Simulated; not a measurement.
# Be_Ga in GaBO3 (R-3c), charge −1, part 3 of 3

Aim: the structure, spin and electronic states of Be_Ga in GaBO3 (R-3c) with charge −1. The model is a cell of 80 host atoms with 1 Ga taken out and 1 Be put in.

Plane-wave PAW DFT, PBEsol and LDA; relaxation and single points of a defect supercell at fixed charge in a uniform background.

So far. Step 3 (Levels and charges at this geometry): Under PBEsol at the zone centre alone, the highest filled state is spread over 6 of 80 atoms, and the lowest empty one, 3.84 eV above it, is spread over 61 of 80 atoms.

**5. A variation**

Level of this step: plane-wave PAW DFT, PBEsol; relaxation of a defect supercell at fixed charge, one choice changed.

The first relaxation is repeated from another random start, with a change in its input.

qm1.try2/input.yaml

```yaml
crystal:
  lattice:
    - [4.58490462, 2.64709591, 9.44984534]
    - [-4.58490462, 2.64709591, 9.44984534]
    - [0.0, -5.29419183, 9.44984534]
  atoms:
    - { symbol: Ga, position: [0.25, 0.25, 0.25] }
    - { symbol: Ga, position: [0.0, 0.0, 0.0] }
[... 11 atom lines left out ...]
    - { symbol: B, position: [0.375, 0.375, 0.875] }
    - { symbol: O, position: [0.47446154, 0.27553846, 0.625] }
[... 11 atom lines left out ...]
    - { symbol: O, position: [0.27553846, 0.625, 0.47446154] }
[... 5 atom lines left out ...]
    - { symbol: B, position: [0.125, 0.625, 0.625] }
[... 4 atom lines left out ...]
    - { symbol: O, position: [0.375, 0.52553846, 0.72446154] }
[... 5 atom lines left out ...]
    - { symbol: B, position: [0.875, 0.375, 0.375] }
[... 1 atom line left out ...]
    - { symbol: O, position: [0.625, 0.47446154, 0.27553846] }
[... 6 atom lines left out ...]
    - { symbol: B, position: [0.625, 0.125, 0.625] }
[... 5 atom lines left out ...]
    - { symbol: O, position: [0.72446154, 0.375, 0.52553846] }
[... 3 atom lines left out ...]
    - { symbol: B, position: [0.625, 0.625, 0.125] }
[... 6 atom lines left out ...]
    - { symbol: O, position: [0.52553846, 0.72446154, 0.375] }
[... 1 atom line left out ...]
    - { symbol: Be, position: [0.5, 0.5, 0.5] }
[... 7 atom lines left out ...]
    - { symbol: O, position: [0.52553846, 0.72446154, 0.875] }
  host:
    repeats: [2, 2, 2]
    atoms:
      - { symbol: Ga, position: [0.5, 0.5, 0.5] }
      - { symbol: Ga, position: [0.0, 0.0, 0.0] }
      # ... 8 more atoms of the perfect host
total_charge: -1
basis:
  ecutwfc: 420
  xc_grid: 2
hamiltonian:
  xc: pbesol
kpoints:
  mp_grid: { grid: [1, 1, 1] }
scf:
  occupations: { method: fermi_dirac, width: 0.01 }
  max_iter: 80
output:
  forces: true
  charged_corrections:
    epsilon: [3.9, 3.9, 3.48]
    static_epsilon: [10.39, 10.39, 11.08]
    defect_position: [0.5, 0.5, 0.5]
relax:
  f_tol: 0.02
  max_steps: 40
  random_displacement: { amplitude: 0.05, seed: 827 }
magnetization:
  spin_polarized: true
  initial_magnetization: 2
```

The run is started by

```bash
> dft run input.yaml --threads 4 --pin off --max-ram 6594MiB --backend cpu --events-out ev --progress --plain --runs-dir out
```

Numbers of over 12 decimals in the logs are rounded to 6 here.

Log:

```text
[...]
Crystal: 80 atoms, lattice volume = 688.139 Å³
Basis set: ecut = 420 eV, 13447 PW (Γ), exchange–correlation on 150×150×150 points (8 copies of the dense FFT grid, shifted against one another)
Bands: 348, of which v1, the nominal top of the filled ones, is band 267 counted from 1 (266 counted from 0)
Symmetry: 1 space group operations
k-points: 1
[...]
Starting moments: Σ|m| = 2 μB on 80 of 80 sites
[...]
SCF iter   1: F=—  HF=-85659.365888 eV  |F-HF|=—  |Δ(HF+E_count)|=         —  Δρ=6.42e-2 (↑5.91e-2 ↓6.42e-2)  dr2=6.03e1  dr2_m=5.03e-1  M=2.000 μB ∫|m|=2.071 μB  β_m=1.00  ethr=3.10e-3  ⟨swp⟩=6.0  Hψ=2699  notcnv=0  defer=16
[...]
spin=Collinear: Resta preconditioning applied to the charge; magnetization (m = ρ↑ − ρ↓) channel mixes plain (no charge-response kernel on spin).
SCF iter   2: F=—  HF=-85650.349094 eV  |F-HF|=—  |Δ(HF+E_count)|=         —  Δρ=4.20e-2 (↑3.97e-2 ↓4.20e-2)  dr2=2.39e1  dr2_m=4.10e-1  M=0.000 μB ∫|m|=0.243 μB  β_m=0.30  ethr=3.10e-3  ⟨swp⟩=2.0  Hψ=1254  notcnv=0  defer=148
[...]
SCF iter   8: F=—  HF=-85641.767995 eV  |F-HF|=—  |Δ(HF+E_count)|=   5.30e-3  Δρ=1.29e-3 (↑1.23e-3 ↓1.29e-3)  dr2=5.77e-4  dr2_m=9.83e-3  M=0.000 μB ∫|m|=0.053 μB  β_m=0.30  ethr=7.84e-7  ⟨swp⟩=2.0  Hψ=1056  notcnv=0  defer=154
[...]
spin-set hold released at iteration 8 (site moments contracting): the magnetisation degrees of freedom join the quasi-Newton model from the next iteration; the mixer history was flushed
SCF iter   9: F=—  HF=-85641.770331 eV  |F-HF|=—  |Δ(HF+E_count)|=   2.34e-3  Δρ=9.48e-4 (↑9.18e-4 ↓9.48e-4)  dr2=2.97e-4  dr2_m=5.41e-3  M=0.000 μB ∫|m|=0.041 μB  β_m=0.65  ethr=1.08e-7  ⟨swp⟩=2.0  Hψ=990  notcnv=0  defer=154
[...]
SCF iter  13: F=-85641.773241 eV  HF=-85641.773241 eV  |F-HF|=5.75e-8  |Δ(HF+E_count)|=   6.84e-7  Δρ=3.64e-6 (↑1.76e-6 ↓3.64e-6)  dr2=1.01e-7  dr2_m=2.41e-8  M=0.000 μB ∫|m|=0.000 μB  ethr=7.40e-11  ⟨swp⟩=3.0  Hψ=1608  notcnv=0
WARN: the starting moments were not kept: the SCF closed with an absolute magnetisation of 1.9e-4 μB, where they sum to 2 μB in size (80 sites). That is at most 0.1 of that sum. [...]
SCF 1 converged in 13 iterations: F = -85641.773241 eV  dr2 = 1.01e-7
[...]
relax step   1: F+E_penalty+E_count = -85641.77324110 eV  Δ(F+E_penalty+E_count) = +0.000e0 eV  max|allowed force component| = 4.766e0 eV/Å  Δτ_max = 0.0000 Å  (13 SCF iters, dr2 threshold 1.00e-5 eV, accepted)
[...]
relax step  16: F+E_penalty+E_count = -85644.39357434 eV  Δ(F+E_penalty+E_count) = -3.679e-7 eV  max|allowed force component| = 7.744e-3 eV/Å  Δτ_max = 0.0000 Å  (3 SCF iters, accepted)
NSCF: frozen V_eff on 1 k-points
[...]
SCF converged after 3 iterations
Magnetization: 0.0000 μB (267.0000 up, 267.0000 down)
Absolute magnetization: 0.0000 μB (∫|ρ↑−ρ↓|, with the PAW one-centre terms)
[...]
Per-site moments (μB) at R_I (Å): [(-1.217391091693902e-9, 0.815734), (-1.2055456967560527e-9, 0.820735), (-1.945739576961952e-9, 0.569931), [... 77 left out ...]
Free energy (F): -85644.393574 eV
[...]
Internal energy: -85644.393574 eV  (E = F + TS)
E sigma→0 (E₀):  -85644.393574 eV
Fermi energy:    9.676123 eV
[...]
--- Forces (eV/Å), atoms counted from 1 ---
  atom   1  Ga    -0.00078354     0.00006190     0.00200519
  atom   2  Ga     0.00028020    -0.00166366     0.00655854
  [... 11 atoms left out ...]
  atom  14  B     -0.00370738    -0.00175353     0.00284828
  atom  15  O      0.00482487    -0.00016579    -0.00024386
  [... 11 atoms left out ...]
  atom  27  O     -0.00391214    -0.00303514    -0.00012443
  [... 5 atoms left out ...]
  atom  33  B      0.00544940     0.00361148    -0.00046601
  [... 4 atoms left out ...]
  atom  38  O     -0.00042543    -0.00774494    -0.00101253
  [... 5 atoms left out ...]
  atom  44  B      0.00135447    -0.00025228     0.00308447
  [... 1 atom left out ...]
  atom  46  O     -0.00163843     0.00409203    -0.00010144
  [... 12 atoms left out ...]
  atom  59  O      0.00559276     0.00349547     0.00018232
  [... 10 atoms left out ...]
  atom  70  O     -0.00512819     0.00385464    -0.00126344
  [... 1 atom left out ...]
  atom  72  Be     0.00013951    -0.00022067     0.00392430
  [... 8 atoms left out ...]
  max |Σ_I F_I| component: 1.27e-4 eV/Å
[...]
--- Band table (eV) ---
[...]
--- The result so far, ahead of a search for a lower minimum behind the relaxation; the run's own can be another ---
--- Relaxed structure (16 steps of the walk, 16 accepted, 0 SCFs on fresh bases) ---
  F+E_penalty+E_count = -85644.39357434 eV   max|allowed force component| = 7.744e-3 eV/Å
  atoms:
    - { symbol: Ga, position: [0.249296, 0.249376, 0.249189] }
    - { symbol: Ga, position: [-0.001123, -0.001047, -0.001241] }
[...]
- { symbol: B, position: [0.373722, 0.379827, 0.872227] }
    - { symbol: O, position: [0.475015, 0.282808, 0.616734] }
[...]
- { symbol: O, position: [0.282737, 0.616856, 0.474971] }
[...]
- { symbol: B, position: [0.130478, 0.621873, 0.624762] }
[...]
- { symbol: O, position: [0.374158, 0.528184, 0.726958] }
    [... 5 atoms left out ...]
    - { symbol: B, position: [0.872336, 0.373763, 0.379676] }
    [... 1 atom left out ...]
    - { symbol: O, position: [0.616768, 0.475119, 0.282678] }
    [... 12 atoms left out ...]
    - { symbol: O, position: [0.727094, 0.374174, 0.528048] }
    [... 10 atoms left out ...]
    - { symbol: O, position: [0.528117, 0.727175, 0.374059] }
    [... 1 atom left out ...]
    - { symbol: Be, position: [0.480298, 0.480380, 0.480265] }
    [... 88 atoms left out ...]
```

Wall time 2.7 min (4 threads of Arm Neoverse V2, shared host); peak memory 1.8 GiB.

The change under test: free moment. Keys that steer the run, such as step limits, occupations and the start, can differ too, as the input shows.

The steps of the relaxation:

```
step  energy less that of the first step (eV)  largest force component (eV/Å)
   1                                   0.0000                          4.7663
   2                                  -1.7790                          2.3811
   3                                  -2.3311                          1.3653
   4                                  -2.5436                          0.1098
   5                                  -2.5501                          0.0873
   6                                  -2.5517                          0.0300
   7                                  -2.5528                          0.0330
   8                                  -2.5533                          0.0313
   9                                  -2.5539                          0.0366
  10                                  -2.5628                          0.1660
  11                                  -2.5713                          0.1228
  12                                  -2.6022                          0.1453
  13                                  -2.6110                          0.2559
  14                                  -2.6176                          0.0936
  15                                  -2.6203                          0.0078
  16                                  -2.6203                          0.0077
```

The atoms that moved most (Å, from the sites as typed, ahead of the random displacement, the mean shift of all atoms taken out):

```
atom      dx      dy      dz  length
Be72   0.000   0.000  -0.552   0.552
 O46  -0.040  -0.058   0.002   0.071
 O27   0.071  -0.006   0.002   0.071
 O15  -0.030   0.064   0.002   0.071
Ga31   0.042   0.012  -0.041   0.060
Ga61  -0.011  -0.042  -0.040   0.060
Ga51  -0.031   0.031  -0.040   0.059
 O70   0.000   0.018   0.047   0.051
```

With the change (free moment) the relaxation ends 0.000 eV below the first, level with it.

From the caveats of place-levels on the PBEsol run of this state at the zone centre alone, each cut to its opening words:

- charge −1: how wide its charge is, is not read beside other atoms or cores, and a band state would take no correction
- charge −1: its only k-point is the zone centre, where a defect's energies can be off by tenths of an eV or more
- charge −1: its displacements don't fall off away from the defect: farther atoms stand 0.023 Å off the host's places

The relaxation ends 33 meV an atom lower than the displaced start, with a largest force component of 0.0077 eV/Å. The starting moments have collapsed: the run ends non-magnetic.

**6. Results**

- charge: −1
- total moment: none, the run has no spin polarisation
- energy gained in the first finished relaxation of this state as set up: 2.35 eV, from the randomly displaced start
- largest displacement from the ideal sites (PBEsol): 0.55 Å
- neighbours of Be72 (PBEsol): O 1.66, O 1.66, O 1.66, O 2.41, O 2.41, O 2.41 Å
- correction by place-levels, image charge and alignment (PBEsol): 0.46 eV
- move of Be72 off its site: 0.55 Å
- highest filled state at the first k-point: spread over 6 of 80 atoms
- lowest empty state at the first k-point: 3.84 eV above it, spread over 61 of 80 atoms

At charge −1 the cell relaxes by 2.35 eV from its start (a figure that depends in part on that start) in its first finished relaxation; after the last one (PBEsol) atoms stand up to 0.55 Å from the ideal sites; at the first k-point the highest filled state is spread over 6 of 80 atoms and the lowest empty one lies 3.84 eV above it. place-levels (PBEsol) holds charge −1 at 0 μB, and puts (0/−1) at 0.54 eV above the valence top, with a gap of 4.16 eV. The energy fell by 2.352 eV from the randomly displaced start; against the sites as typed, Be72 ends farthest off, by 0.55 Å, once the mean shift is taken out. With the change (free moment) the relaxation ends 0.000 eV below the first, level with it. What this leaves open: sampling at the zone centre alone can move energies of charged and open-shell states by tenths of an eV or more in cells of this size; PBEsol makes the gap too small and tends to spread out bound carriers.

[Logs are printed without paths, hosts, clocks, repeated set-up lines and the standing remarks that a program may print on its own settings, such as how far it seeks lower states.]

[Hosts, paths, dates, database ids (printed as entryN), source tags and the programs' standing remarks are cut or masked in the printed files.]

[A defect's name tells the site on which it was built; relaxed atoms can leave that site.]

[For some hosts the program warned that the k-mesh of the response run may be too coarse for force constants and the static dielectric constant; such warnings are not shown here.]
